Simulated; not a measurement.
# The vacancy V_B in BP (F-43m) at charge 0, part 2 of 2

Aim: the structure, spin and electronic states of V_B in BP (F-43m) with charge 0. The model is a cell of 54 host atoms with 1 B taken out.

Plane-wave PAW DFT, r2SCAN; relaxation and single points of a defect supercell.

So far: The starting structure; Relaxation, r2SCAN.

**3. Levels and charges at this geometry**

Level of this step: plane-wave PAW DFT, r2SCAN; single point of a neutral defect supercell on the structure relaxed with r2SCAN; PAW set soft_1.

This run also reports how far each state near the gap is spread, and the spin density at the nuclei.

Contents of q0_M1.point/input.yaml:

```yaml
crystal:
  checkpoint: "../q0_M1.relax.run"
  host: checkpoint
basis:
  ecutwfc: 500
  xc_grid: 2
hamiltonian:
  xc: r2scan
  pseudopotentials: { kind: paw, paw: { folder: soft_1 } }
kpoints:
  mp_grid: { grid: [2, 2, 2], shift: [0.5, 0.5, 0.5] }
magnetization:
  spin_polarized: true
  initial_magnetization: 1
  spin_locking: { lock_magnetization: hard }
scf:
  occupations: { method: fixed }
  max_iter: 100
output:
  forces: true
  eigenvalues: true
  charged_corrections:
    epsilon: 9.31
    static_epsilon: 9.42
    defect_position: [0.666667, 0.333333, 0.666667]
  eigenstates: { localisation: true }
  populations: true
  efg: {}
checkpoint:
  read: "../q0_M1.relax.run"
  write: "../q0_M1.point.run"
  compress: false
  write_wavefunctions: false
  write_every: 100000
```

Command:

```bash
dft run input.yaml --threads 4 --pin off --max-ram 7536MiB --backend cpu --events-out ev --progress --plain --runs-dir out
```

Numbers of over 12 decimals in the logs are rounded to 6 here.

The program printed:

```text
[...]
crystal.checkpoint: the structure is that of <dir>, a `relax` run, at its step 9: its result, under r2scan at a charge of 0 e; 53 atoms read, 0 with a starting moment; crystal.structure_sha256 for this input is
[...]
Crystal: 53 atoms, lattice volume = 658.912 Å³
Basis set: ecut = 500 eV, 16625 PW (Γ), exchange–correlation on 144×144×144 points (8 copies of the dense FFT grid, shifted against one another)
Bands: 160, of which v1, the nominal top of the filled ones, is band 107 counted from 1 (106 counted from 0)
Symmetry: 1 space group operations
[...]
k-points: 4 of 8 (time reversal used)
[...]
Stability of the state it starts from, as read at its close in the collinear treatment: not read, because the mixer in use, unlike msr1, does not test its closes by its own steps (another_mixer); its run was given moments
Starting moments: Σ|m| = 1 μB on 53 of 53 sites; this step starts from the density that it was given
[...]
SCF iter   1: F=—  HF=-24589.245621 eV  |F-HF|=—  |Δ(HF+E_count)|=         —  Δρ=3.06e-7 (↑2.99e-7 ↓3.06e-7)  dr2=2.08e-9  dr2_τ=5.45e-12  dr2_m=7.68e-12  M=1.000 μB ∫|m|=1.156 μB  β_m=1.20  ethr=3.11e-12  ⟨swp⟩=3.5  Hψ=3008  notcnv=0
[...]
SCF iter   2: F=-24589.245621 eV  HF=-24589.245621 eV  |F-HF|=8.44e-10  |Δ(HF+E_count)|=  6.37e-10  Δρ=2.33e-7 (↑2.33e-7 ↓2.33e-7)  dr2=1.29e-9  dr2_τ=3.11e-12  dr2_m=2.22e-12  M=1.000 μB ∫|m|=1.156 μB  ethr=1.00e-12  ⟨swp⟩=2.0  Hψ=1418  notcnv=0
SCF 1 converged in 2 iterations: F = -24589.245621 eV  dr2 = 1.29e-9
[...]
this state was not tested for a lower state beside it, because the mixer in use, unlike msr1, does not test its closes by its own steps (another_mixer; see scf.mixing.algorithm and scf.lower_state_search)
SCF converged after 2 iterations
Magnetization: 1.0000 μB (107.0000 up, 106.0000 down)
Absolute magnetization: 1.1591 μB (∫|ρ↑−ρ↓|, with the PAW one-centre terms)
[...]
Per-site moments (μB) at R_I (Å): [(-7.261482983278253e-5, 0.821494), (0.0052203, 0.820120), (-0.000502846, 0.821628), [... 50 left out ...]
Free energy (F): -24589.245621 eV
[...]
Internal energy: -24589.245621 eV  (E = F + TS)
E sigma→0 (E₀):  -24589.245621 eV
Fermi energy:    9.048292 (↑ 9.048292, ↓ 8.988429) eV
[...]
--- Forces (eV/Å), atoms counted from 1 ---
  atom   1  B     -0.00010774     0.00008112    -0.00015525
  atom   2  P     -0.00012965     0.00080055    -0.00001038
  [... 2 atoms left out ...]
  atom   5  B     -0.00041808     0.00030692     0.00025819
  [... 3 atoms left out ...]
  atom   9  B      0.00010291    -0.00033261    -0.00018026
  [... 12 atoms left out ...]
  atom  22  P     -0.00033162    -0.00036167    -0.00004260
  [... 1 atom left out ...]
  atom  24  P     -0.00031585     0.00059332     0.00077106
  atom  25  B     -0.00007703    -0.00049007    -0.00005299
  [... 2 atoms left out ...]
  atom  28  P      0.00091709    -0.00126811    -0.00019882
  [... 6 atoms left out ...]
  atom  35  B     -0.00053242     0.00031176     0.00035145
  [... 1 atom left out ...]
  atom  37  B     -0.00010646    -0.00007240    -0.00021984
  [... 2 atoms left out ...]
  atom  40  P     -0.00026600     0.00042918    -0.00079186
  atom  41  B     -0.00007047    -0.00019943    -0.00005425
  [... 12 atoms left out ...]
  max |Σ_I F_I| component: 4.42e-3 eV/Å
--- PAW observables at the nuclei: V_zz in 10²¹ V/m², potentials from the cell's mean, atoms counted from 1 ---
  [... 8 lines on atoms farther from the defect left out ...]
  atom   5  B  V_zz =    +0.374960   η = 0.1876   by run symmetry: allowed
            electrostatic potential = -324.599037 V   contact ρ = 485.164469 e/Å³   contact ρ_s (e/Å³): all electrons +0.006653, valence +0.008825
  [... 6 lines on atoms farther from the defect left out ...]
  atom   9  B  V_zz =    +0.373176   η = 0.1913   by run symmetry: allowed
[...]
atom  22  P  V_zz =    -1.553817   η = 0.0595   by run symmetry: allowed
[...]
atom  24  P  V_zz =    +2.055226   η = 0.3531   by run symmetry: allowed
[...]
atom  25  B  V_zz =    +0.344001   η = 0.1999   by run symmetry: allowed
[...]
atom  28  P  V_zz =    +2.078467   η = 0.3500   by run symmetry: allowed
[...]
atom  35  B  V_zz =    +0.346125   η = 0.1954   by run symmetry: allowed
[...]
atom  37  B  V_zz =    +0.252593   η = 0.4659   by run symmetry: allowed
[...]
atom  40  P  V_zz =    +3.490983   η = 0.2113   by run symmetry: allowed
[...]
atom  41  B  V_zz =    -0.150347   η = 0.4107   by run symmetry: allowed
[...]
--- Band table (eV; the first three rows and the last of 8) ---
[...]
[... further k-points left out ...]
--- Löwdin populations: 53 sites ---
  site symbol       q [e]    m [muB]
     0      B      3.5992    -0.0000
     1      P      4.3264     0.0108
  [... 2 atoms left out ...]
     4      B      3.5878     0.0053
  [... 3 atoms left out ...]
     8      B      3.5879     0.0055
  [... 12 atoms left out ...]
    21      P      4.5919     0.4163
  [... 1 atom left out ...]
    23      P      4.5414     0.1835
    24      B      3.5867    -0.0061
  [... 2 atoms left out ...]
    27      P      4.5411     0.1813
  [... 6 atoms left out ...]
    34      B      3.5866    -0.0061
  [... 1 atom left out ...]
    36      B      3.5924     0.0058
  [... 2 atoms left out ...]
    39      P      4.5141    -0.0208
    40      B      3.5957     0.0071
  [... 12 atoms left out ...]
  spilling = 0.008167 (of n_electrons = 213.000000)
```

Elapsed: 54 s, on 4 threads of Arm Neoverse V1, shared host; peak memory 3 GiB.

From eigenstates.tsv, first k-point; energies on the run's zero. The participation number counts the atoms that a state is spread over, of 53; bands count from 0.

```csv
spin,band,energy (eV),occupation,participation,largest share on,share
down,100,7.177,1.00,45.1,P22,0.03
down,101,7.178,1.00,44.7,P30,0.04
down,102,7.239,1.00,44.9,P47,0.04
down,103,7.889,1.00,42.2,P40,0.05
down,104,7.905,1.00,43.0,P24,0.03
down,105,8.988,1.00,5.8,P22,0.39
down,106,9.250,0.00,10.6,P40,0.24
down,107,9.362,0.00,8.3,P24,0.23
down,108,10.411,0.00,51.0,P53,0.03
down,109,10.416,0.00,51.2,P12,0.03
down,110,10.446,0.00,50.5,P49,0.03
up,101,7.160,1.00,45.1,P30,0.04
up,102,7.190,1.00,42.2,P22,0.04
up,103,7.849,1.00,40.5,P24,0.05
up,104,7.869,1.00,41.3,P40,0.06
up,105,8.392,1.00,6.9,P22,0.35
up,106,9.048,1.00,9.3,P24,0.22
up,107,9.169,0.00,8.6,P40,0.30
up,108,10.395,0.00,51.5,P12,0.03
up,109,10.399,0.00,51.3,P44,0.03
up,110,10.418,0.00,51.0,P8,0.03
up,111,10.668,0.00,47.9,P36,0.03
```

Valence electrons by atom (Löwdin), nearest atoms first, with the excess over far atoms of the same element, which can also hold differences between inequivalent host sites (the log counts sites from 0):

```
atom  distance from the centre (Å)  electrons  excess
 P22                          2.05      4.592   0.265
 P24                          2.06      4.541   0.214
 P28                          2.06      4.541   0.214
 P40                          2.07      4.514   0.187
  B5                          3.23      3.588  -0.011
  B9                          3.24      3.588  -0.011
 B25                          3.24      3.587  -0.013
 B37                          3.24      3.592  -0.007
```

The largest moments in the atoms' spheres: P22 0.14, P24 0.07, P28 0.06, P20 0.02, P34 0.02, B43 0.01 μB.

Contact couplings A = (2/3) μ0 ge μB gN μN ρs / (2S h), for each element's most abundant magnetic isotope:

| atom | isotope | distance from the centre (Å) | contact spin density (e/Å³) | A (MHz) |
| --- | --- | --- | --- | --- |
| P22 | 31P | 2.05 | 1.86 | 498.4 |
| P24 | 31P | 2.06 | 0.886 | 237.7 |
| P28 | 31P | 2.06 | 0.876 | 235.0 |
| P20 | 31P | 5.01 | 0.185 | 49.5 |
| P34 | 31P | 5.01 | 0.184 | 49.4 |
| P4 | 31P | 5.01 | 0.115 | 30.9 |
| P32 | 31P | 5.02 | 0.0814 | 21.9 |
| P40 | 31P | 2.07 | -0.0761 | -20.4 |
| P10 | 31P | 3.82 | 0.0475 | 12.7 |
| P6 | 31P | 3.81 | 0.0474 | 12.7 |

From the caveats of place-levels on the r2SCAN run of this state at a 2×2×2 shifted mesh, each cut to its opening words:

- charge 0 (1 μB): its alignment with the host at atomic sites is doubtful: the mean over the far sites moves by -0.0554 eV from their farther parts to their nearer, more than [...]
- charge 0 (1 μB): filled levels lie above empty ones at the fixed electron count
- charge 0 (1 μB): flagged: stability check not made

**4. What came out**

```yaml
charge: 0
total_moment: 1.00 μB, locked in the input
energy_gained_in_the_first_finished_relaxation_of_this_state_as_set_up: 1.31 eV, from the randomly displaced start
largest_displacement_from_the_ideal_sites: 0.07 Å
atoms_nearest_to_the_centre: P 2.05, P 2.06, P 2.06, P 2.07, B 3.23, B 3.24, B 3.24, B 3.24, B 3.24, B 3.25, B 3.25, B 3.25, B 3.25, B 3.26 Å
states_at_the_filling_edge: highest filled above lowest empty
```

**Reading.** At charge 0 the cell relaxes by 1.31 eV from its start (a figure that depends in part on that start) in its first finished relaxation; after the last one (r2SCAN) atoms stand up to 0.07 Å from the ideal sites. place-levels (r2SCAN) holds charge 0 at 1 μB, and puts (+1/0) at 0.28 eV and (0/−1) at 0.72 eV above the valence top, with a gap of 1.47 eV. The energy fell by 1.312 eV from the randomly displaced start; against the sites as typed, P40 ends farthest off, by 0.07 Å, once the mean shift is taken out. Under r2SCAN at a 2×2×2 shifted mesh, the highest filled level lies above the lowest empty one, over k-points or spin channels, which fixed occupations don't describe. Keep in mind: r2SCAN makes the gap too small and tends to spread out bound carriers.

[Logs are printed without paths, hosts, clocks, repeated set-up lines and the standing remarks that a program may print on its own settings, such as how far it seeks lower states.]

[Hosts, paths, dates, database ids (printed as entryN), source tags and the programs' standing remarks are cut or masked in the printed files.]

[A defect's name tells the site on which it was built; relaxed atoms can leave that site.]

[For some hosts the program warned that the k-mesh of the response run may be too coarse for force constants and the static dielectric constant; such warnings are not shown here.]
